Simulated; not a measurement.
Records of electronic-structure calculations.

```
! title: MgO (P-6m2): phonons and vibrational spectra
! method: DFT PBEsol, scalar-relativistic, plane waves, PAW; PAW set soft_1
! program: unnamed code
! settings of one run: cutoff 420 eV, 20×20×12 k-mesh, 4×4×4 q-mesh, fixed occupations, PAW set soft 1
! cost: 7 runs, 9.7 min in all on 4 threads of Arm Neoverse V1, shared host (the runs of this entry)
! notes: The program’s warnings: phonon interpolation lacks quadrupole term. The program warns that the interpolation holds no quadrupole term, so branches close to Γ can be off in this crystal. The PAW files were made for PBE and serve the other functionals too. With the macroscopic field of the longitudinal modes the top of the zone-centre spectrum lies at 665 cm⁻¹, against 337 cm⁻¹ without it. These are harmonic frequencies at zero temperature: anharmonic shifts, linewidths and thermal expansion are left out.
! space group after relaxation (within 0.01 Å): P-6m2
! volume per atom: 9.74 Å³
! gap on the k-mesh: 3.14 eV
! highest optical mode at the zone centre (no LO-TO term): 337 cm⁻¹
! top of the zone-centre spectrum with the field: 665 cm⁻¹
! lowest optical zone-centre mode: 327 cm⁻¹
! mean high-frequency dielectric constant: 3.47
! mean static dielectric constant: 13.3
! largest Born charge (third of the trace): 2.02 e
! lowest mode on the q mesh (acoustic modes at Γ apart): 46.0 cm⁻¹
! highest frequency on the path or at a solved wavevector: 665 cm⁻¹
! zero-point energy per atom: 65.8 meV
! heat capacity at 300 K: 19.5 J/(mol atoms K)
! vibrational entropy at 300 K: 16.8 J/(mol atoms K)
! Debye temperature (second moment): 698 K
! imaginary modes on the 4×4×4 q mesh: none
CELL_PARAMETERS angstrom
2.90939 0.00000 0.00000
-1.45470 2.51961 0.00000
0.00000 0.00000 2.65754
ATOMIC_POSITIONS crystal
Mg 0.00000 0.00000 0.00000
O 0.33333 0.66667 0.50000
```

[Logs are printed without paths, hosts, clocks, repeated set-up lines and the standing remarks that a program may print on its own settings, such as how far it seeks lower states.]

[Hosts, paths, dates, database ids (printed as entryN), source tags and the programs' standing remarks are cut or masked in the printed files.]
